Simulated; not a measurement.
CdHOF sheet (P3m1):

```xyz
4
Lattice="3.5665 0.0000 0.0000 1.7833 3.0887 0.0000 0.0000 0.0000 29.8758" Properties=species:S:1:pos:R:3 pbc="T T T"
Cd    0.0000    0.0000    9.3624
F     1.7833    1.0296    8.3485
O     3.5665    2.0591   10.4381
H     3.5665    2.0591   11.4060
```

Question: How large are the leading components of χ(2) far below the gap, by density functional theory with PBE, without spin-orbit coupling?

Answer: By program:

```tsv
component	unnamed code, PBE, with local fields (nm·pm/V)
xxy	0.3
xxz	1.5
yyy	0.3
yyz	1.5
zzz	0.5
```

Sizes are given without sign. The space group P3m1 has no centre of inversion. A semilocal gap that is too small makes χ(2) too large.

Cells made by substitution are models, which may or may not match a known phase.

What the underlying runs cost (PBE, CdHOF, 4 atoms, k-mesh 9×9×1, cutoff 420 eV), all on 4 threads of Arm Neoverse V2, shared host:

| run | wall time |
| --- | --- |
| cell relaxation | 19 s |
| SCF and bands | 6.8 s |
| dielectric response | 2.6 min |

[Logs are printed without paths, hosts, clocks, repeated set-up lines and the standing remarks that a program may print on its own settings, such as how far it seeks lower states.]
